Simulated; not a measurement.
# ThGeO4 (I4_1/amd):V_O, thermodynamic levels from a 48-atom cell

Charge states of V_O in ThGeO4 (I4_1/amd), set against the band edges. Model: a cell of 48 host atoms with 1 O taken out.

Main program and level: unnamed code; place-levels on PBEsol runs: charge-transition levels and formation energies with image-charge correction and potential alignment at the atomic sites.

Most raw output is cut from this account.

## 1. Set-up

The cell holds 47 atoms: 8 Th, 8 Ge and 31 O. Its edges and angles: a = 9.748 Å, b = 9.748 Å, c = 10.235 Å, α = 58.3°, β = 58.3°, γ = 63.3°. It derives from ThGeO4 (space group I4_1/amd). Nearest the centre at fractional (0.319, 0.502, 0.498): Ge15 at 1.76 Å, Th5 at 2.34 Å, Th2 at 2.48 Å, O19 at 2.64 Å, O40 at 2.74 Å, O33 at 2.99 Å, O46 at 2.99 Å, O21 at 3.11 Å.

Screening for the image-charge correction: ε∞ = (3.93, 3.93, 4.27), ε0 = (14.55, 14.55, 13.71), from a response run on this crystal (DFPT, PBEsol) at that run's own cell.

The cell's shortest repeat is 9.7 Å.

## 2. The runs of each charge state

Levels follow from differences of total energies between charge states, each relaxed by itself.

Random displacements of about 0.05 Å break the site symmetry at the start, so that the relaxation can reach a distorted minimum if there is one. Forces are taken at the zone centre alone. The cell holds 1 electron more than the neutral one, with a uniform background that keeps it neutral on the whole. The electron count is odd, so at least one spin is unpaired; this run locks the moment at 1 μB.

The sampling was tested on the host first: at the k-points planned (1x1x1 Gamma-centred) its energy lies 0.003 eV an atom from the dense-mesh value, under the bound of 0.02 eV set for this test; that bounds the host's error, not the defect's.

One of the inputs; charge, spin and start change from state to state.

qm1_M1.relax/input.yaml

```yaml
crystal:
  lattice:
    - [0.0, 7.23753662, 6.53044721]
    - [7.23753662, 0.0, 6.53044721]
    - [7.23753662, 7.23753662, 0.0]
  atoms:
    - { symbol: Th, position: [0.0, 0.0, 0.5] }
    - { symbol: Th, position: [0.25, 0.25, 0.75] }
    - { symbol: Th, position: [0.5, 0.5, 0.0] }
[... 2 atom lines left out ...]
    - { symbol: Th, position: [0.375, 0.875, 0.625] }
[... 3 atom lines left out ...]
    - { symbol: Ge, position: [0.375, 0.875, 0.125] }
    - { symbol: Ge, position: [0.625, 0.125, 0.375] }
    - { symbol: Ge, position: [0.875, 0.375, 0.625] }
    - { symbol: Ge, position: [0.0, 0.0, 0.0] }
[... 2 atom lines left out ...]
    - { symbol: Ge, position: [0.75, 0.75, 0.75] }
[... 3 atom lines left out ...]
    - { symbol: O, position: [0.75179468, 0.56917169, 0.93082831] }
[... 1 atom line left out ...]
    - { symbol: O, position: [0.37679468, 0.69417169, 0.12320532] }
    - { symbol: O, position: [0.62679468, 0.94417169, 0.37320532] }
[... 2 atom lines left out ...]
    - { symbol: O, position: [0.44417169, 0.12679468, 0.55582831] }
    - { symbol: O, position: [0.69417169, 0.37679468, 0.80582831] }
[... 5 atom lines left out ...]
    - { symbol: O, position: [0.24820532, 0.43082831, 0.25179468] }
    - { symbol: O, position: [0.49820532, 0.68082831, 0.50179468] }
[... 2 atom lines left out ...]
    - { symbol: O, position: [0.12320532, 0.80582831, 0.69417169] }
[... 1 atom line left out ...]
    - { symbol: O, position: [0.62320532, 0.30582831, 0.19417169] }
[... 1 atom line left out ...]
    - { symbol: O, position: [0.05582831, 0.37320532, 0.62679468] }
[... 1 atom line left out ...]
    - { symbol: O, position: [0.55582831, 0.87320532, 0.12679468] }
[... 3 atom lines left out ...]
    - { symbol: O, position: [0.68082831, 0.49820532, 0.31917169] }
    - { symbol: O, position: [0.93082831, 0.74820532, 0.56917169] }
  supercell: [1, 1, 1]
  defects: [{ vacancy: 29 }]
total_charge: -1
basis:
  ecutwfc: 420
  xc_grid: 2
hamiltonian:
  xc: pbesol
kpoints:
  mp_grid: { grid: [1, 1, 1] }
magnetization:
  spin_polarized: true
  initial_magnetization: 1
  spin_locking: { lock_magnetization: hard }
scf:
  occupations: { method: fixed }
  max_iter: 60
output:
  forces: true
  charged_corrections:
    epsilon: [3.93, 3.93, 4.27]
    static_epsilon: [14.55, 14.55, 13.71]
relax:
  f_tol: 0.02
  max_steps: 80
  random_displacement: { amplitude: 0.05, seed: 6469 }
checkpoint:
  write: "../qm1_M1.relax.run"
  compress: false
  write_wavefunctions: true
  write_every: 100000
```

Started as:

```
dft run input.yaml --threads 4 --pin off --max-ram 7536MiB --backend cpu --events-out ev --progress --plain --runs-dir out
```

The relaxed structure is kept and the sampling changed to a 2×2×2 shifted mesh.

The run of this state that the levels use, under PBEsol:

qm1_M1.point/input.yaml

```yaml
crystal:
  checkpoint: "../qm1_M1.relax.run"
  host: checkpoint
total_charge: -1
basis:
  ecutwfc: 420
  xc_grid: 2
hamiltonian:
  xc: pbesol
kpoints:
  mp_grid: { grid: [2, 2, 2], shift: [0.5, 0.5, 0.5] }
magnetization:
  spin_polarized: true
  initial_magnetization: 1
  spin_locking: { lock_magnetization: hard }
scf:
  occupations: { method: fermi_dirac, width: 0.01 }
  max_iter: 60
output:
  forces: true
  eigenvalues: true
  charged_corrections:
    epsilon: [3.93, 3.93, 4.27]
    static_epsilon: [14.55, 14.55, 13.71]
    defect_position: [0.319172, 0.501795, 0.498205]
  eigenstates: { localisation: true }
  populations: true
  efg: {}
checkpoint:
  read: "../qm1_M1.relax.run"
  write: "../qm1_M1.point.run"
  compress: false
  write_wavefunctions: false
  write_every: 100000
```

Relaxations under PBEsol at the zone centre alone; times on 4 threads of Arm Neoverse V1, shared host:

```csv
charge,moment (μB),occupations,outcome,steps,largest displacement against the far atoms (Å),time
−1,1,fixed,converged,7,0.32,58 s
0,0,fixed,converged,7,0.32,27 s
+1,1,fixed,converged,6,0.14,49 s
+2,0,fixed,converged,18,1.22,72 s
```

Single points under PBEsol at a 2×2×2 shifted mesh; times on 4 threads of Arm Neoverse V1, shared host:

```csv
charge,moment (μB),occupations,outcome,time
−1,1,fermi-dirac,converged,2.1 min
0,0,fermi-dirac,converged,52 s
+1,1,fermi-dirac,converged,1.9 min
+2,0,fermi-dirac,converged,53 s
```

Distances (Å) from the ideal centre to the nearest atoms after relaxation with PBEsol:

```csv
charge,moment (μB),1.,2.,3.,4.,5.,6.
−1,1,Ge 1.46,Th 2.42,Th 2.54,O 2.58,O 2.59,O 2.98
0,0,Ge 1.47,Th 2.42,Th 2.57,O 2.60,O 2.63,O 2.99
+1,1,Ge 1.74,Th 2.46,O 2.58,Th 2.60,O 2.63,O 3.01
+2,0,Th 2.50,O 2.55,Th 2.63,O 2.70,Ge 2.86,O 2.93
```

## 3. place-levels, PBEsol

A charged cell interacts with its images and the background, and its potential has another zero than the host's. place-levels removes the first by a point-charge model, screened by the static dielectric constant since the ions have relaxed around the charge, and the second by comparing potentials at atoms far from the defect.

The host is a run of the defect-free crystal in the same cutoffs, grids and k-points, so that basis and sampling errors cancel in part in the differences. Its band edges come from a run of the primitive cell that searches the zone for them. Chemical potentials are energies per atom of O (O2 molecule), run with the same functional and cutoff.

levels.point.yaml

```yaml
host:
  run: host.point.run
  levels_from: { run: edges.point.run }
states: [qm1_M1.point.run, q0.point.run, qp1_M1.point.run, qp2.point.run]
geometry_from:
  qm1_M1.point.run: qm1_M1.relax.run
  q0.point.run: q0.relax.run
  qp1_M1.point.run: qp1_M1.relax.run
  qp2.point.run: qp2.relax.run
  host.point.run: host.relax.run
chemical_potentials:
  O:
    energy: -558.282649
    dataset: "<sha256 of the dataset>"
epsilon: [3.93, 3.93, 4.27]
static_epsilon: [14.55, 14.55, 13.71]
vertical:
  - { from: qm1_M1.point.run, to: qm1_M1.point_neutral.run }
  - { from: qp1_M1.point.run, to: qp1_M1.point_neutral.run }
  - { from: qp2.point.run, to: qp2.point_neutral.run }
```

Started as:

```
dft place-levels levels.point.yaml -- --threads 4 --pin off --max-ram 7536MiB
```

Run time: 0.45 s. Hardware: 4 threads of Arm Neoverse V1, shared host.

Levels between the charges placed, in eV above the valence top:

```csv
,gap (eV),(+2/+1),(+1/0),(0/−1)
PBEsol,3.90,1.90,1.12,3.95
```

Corrections by state:

```csv
charge,moment (μB),image terms and alignment (eV),band filling (eV),ε used,"over the lowest of its charge, as the program ranks them, band filling apart (eV)"
+2,0.0,0.168,-,"principal values (13.71, 14.55, 14.55)",0.000
+1,1.0,0.076,-,"principal values (13.71, 14.55, 14.55)",0.000
0,0.0,0.000,-,-,0.000
−1,1.0,0.238,-0.535,"principal values (13.71, 14.55, 14.55)",0.000
```

The charged structures listed were also run neutral, and place-levels reads from each pair, by the potential or the spins, how wide the charge is by which they differ; that can be the carrier of either run.

```csv
charge,rms radius (Å),spread where it is widest against the cell (Å),wide from (Å),reading
+2,4.0,3.14,1.40,wide
+1,1.6,0.96,1.40,narrow
−1,4.2,2.45,1.40,wide
```

The neutral runs of these pairs need not share the spin of the lowest neutral state, and very wide values only mean spread over the cell.

From the program's caveats on the states, each cut to its opening words:

- charge +2: it parts from the run at its places by a charge that spreads by about 3.1 Å along one vector (1.4 Å or more is wide), by its potential at epsilon [3.93, 3.93, [...]
- charge +2: its alignment with the host at atomic sites is doubtful: the mean over the far sites moves by -0.1035 eV from their farther parts to their nearer, more than [...]
- charge +1 (1 μB): the far atoms show a dipole or second moment of the defect's charge, for which the correction takes or leaves out 1.245 eV: further moments aren't read, and [...]
- charge +1 (1 μB): its displacements don't fall off away from the defect: farther atoms stand 0.029 Å off the host's places
- charge −1 (1 μB): it parts from the run at its places by a charge that spreads by about 2.5 Å along one vector (1.4 Å or more is wide), by its potential at epsilon [3.93, 3.93, [...]
- charge −1 (1 μB): a band-filling correction moves a carrier to the host's band edge, which changes its energy by -0.535 eV
- charge −1 (1 μB): the host's ions (past the first shell or, of a walk that freed a part, those that it held) aren't shown at rest: they stand up to 0.149 Å off their sites, 1.13 [...]
- charge −1 (1 μB): the far atoms show a dipole or second moment of the defect's charge, for which the correction takes or leaves out 1.021 eV: further moments aren't read, and [...]
- charge −1 (1 μB): its moments are held at its close (magnetization.spin_locking), by a field of 0.190 eV a Bohr magneton, and its energy and levels are of the state that this [...]

Chemical potentials of the elements' reference phases, run alike. Formation energies (elemental references), with the Fermi level at the valence top and at the conduction bottom (gap 3.90 eV):

```csv
charge,at valence top (eV),at conduction bottom (eV),correction included (eV)
+2,0.87,8.67,0.17
+1,2.78,6.68,0.08
0,3.90,3.90,0.00
−1,7.85,3.95,-0.30
```

```
Fermi level (eV)  lowest formation energy (eV)
            0.00                          0.87
            0.35                          1.58
            0.71                          2.29
            1.06                          3.00
            1.42                          3.71
            1.77                          3.90
            2.13                          3.90
            2.48                          3.90
            2.84                          3.90
            3.19                          3.90
            3.54                          3.90
            3.90                          3.90
```

## 4. The same at the relaxations' own k-points

The relaxations' own energies give the levels at their sampling, for comparison.

levels.relax_mesh.yaml

```yaml
host:
  run: host.relax.run
  levels_from: { run: edges.relax.run }
states: [qm1_M1.relax.run, q0.relax.run, qp1_M1.relax.run, qp2.relax.run]
chemical_potentials:
  O:
    energy: -558.282649
    dataset: "<sha256 of the dataset>"
```

Started as:

```
dft place-levels levels.relax_mesh.yaml -- --threads 4 --pin off --max-ram 7536MiB
```

Elapsed: 0.16 s, on 4 threads.

Levels between neighbouring charges, in eV above the valence top:

```csv
,gap (eV),(+2/+1),(+1/0),(0/−1)
the zone centre alone,3.90,1.85,1.03,3.98
a 2×2×2 shifted mesh,3.90,1.90,1.12,3.95
```

Going from the zone centre alone to a 2×2×2 shifted mesh moves the levels that carry no band-filling term by up to 0.09 eV and formation energies against the elements by up to 0.14 eV; band-filling terms, which differ between samplings, are in these energies.

## 5. Another choice

The levels are placed again with one choice changed, to see how much they rest on it.

levels.try0.yaml is levels.point.yaml with these lines changed:

```diff
-epsilon: [3.93, 3.93, 4.27]
-static_epsilon: [14.55, 14.55, 13.71]
+epsilon: 1.0001
+static_epsilon: 1.0001
```

Started as:

```
dft place-levels levels.try0.yaml -- --threads 4 --pin off --max-ram 7536MiB
```

It took 0.45 s on 4 threads of Arm Neoverse V1, shared host.

The change: no screening of the image charge.

Levels in eV above the valence top; the changed ones are not the defect's:

```csv
,gap (eV),(+2/+1),(+1/0),(0/−1)
changed,3.90,-1.82,-0.30,3.95
as set up,3.90,1.90,1.12,3.95
```

The largest shift is 3.72 eV, band-filling terms included.

## 6. Results

```json
{
 "gap of the host": "3.90 eV (PBEsol)",
 "level (plus 2/plus 1)": "1.90 eV above the valence top, not a change between lowest states",
 "level (plus 1/0)": "1.12 eV above the valence top, not a change between lowest states",
 "level (0/minus 1)": "3.95 eV above the valence top, past the conduction bottom (4.48 eV above the valence top without the band-filling term)",
 "level (plus 2/0)": "1.51 eV above the valence top",
 "lowest of the charges placed, just above the valence top (0.02 eV)": "+2",
 "lowest of the charges placed, just below the conduction bottom (0.02 eV)": "0",
 "lowest formation energy at mid-gap of the charges run, elemental references": "3.90 eV"
}
```

**Reading.** Of the charges placed (−1, 0, +1 and +2), the lowest changes at 1.51 eV (+2/0) above the valence top, in a gap of 3.90 eV. (+2/0) passes over charge +1, which lies 0.39 eV above the two there; a lower structure or spin state of it, if missed, would change that. Charges above +2 were not placed, so these runs say nothing of levels that involve them. States placed: +2 at 0 μB; +1 at 1 μB; 0 at 0 μB; −1 at 1 μB. Other spin states or structures, where not listed, weren't placed. The program finds carriers beyond a band edge of the host and adds a band-filling term at charge −1 (-0.54 eV); steps to such a charge show no bound level, and a defect level inside a band would be read the same way. Going from the zone centre alone to a 2×2×2 shifted mesh moves the levels that carry no band-filling term by up to 0.09 eV and formation energies against the elements by up to 0.14 eV; band-filling terms, which differ between samplings, are in these energies. The program doubts the alignment of potentials for at least one state, a sign that the cell is small. Limits: PBEsol makes the gap too small and tends to spread out bound carriers; where a gas molecule sets a chemical potential or the host's formation energy, its binding is uncorrected; spin–orbit coupling, which can matter with heavy atoms, is left out; force components of up to 0.30 eV/Å remain in a run at the final settings.

[Logs are printed without paths, hosts, clocks, repeated set-up lines and the standing remarks that a program may print on its own settings, such as how far it seeks lower states.]

[Hosts, paths, dates, database ids (printed as entryN), source tags and the programs' standing remarks are cut or masked in the printed files.]

[Where a table of states has a column of steps, it counts the stored structures, which are thinned; the runs took as many ionic steps or more.]

[A defect's name tells the site on which it was built; relaxed atoms can leave that site.]

[For some hosts the program warned that the k-mesh of the response run may be too coarse for force constants and the static dielectric constant; such warnings are not shown here.]
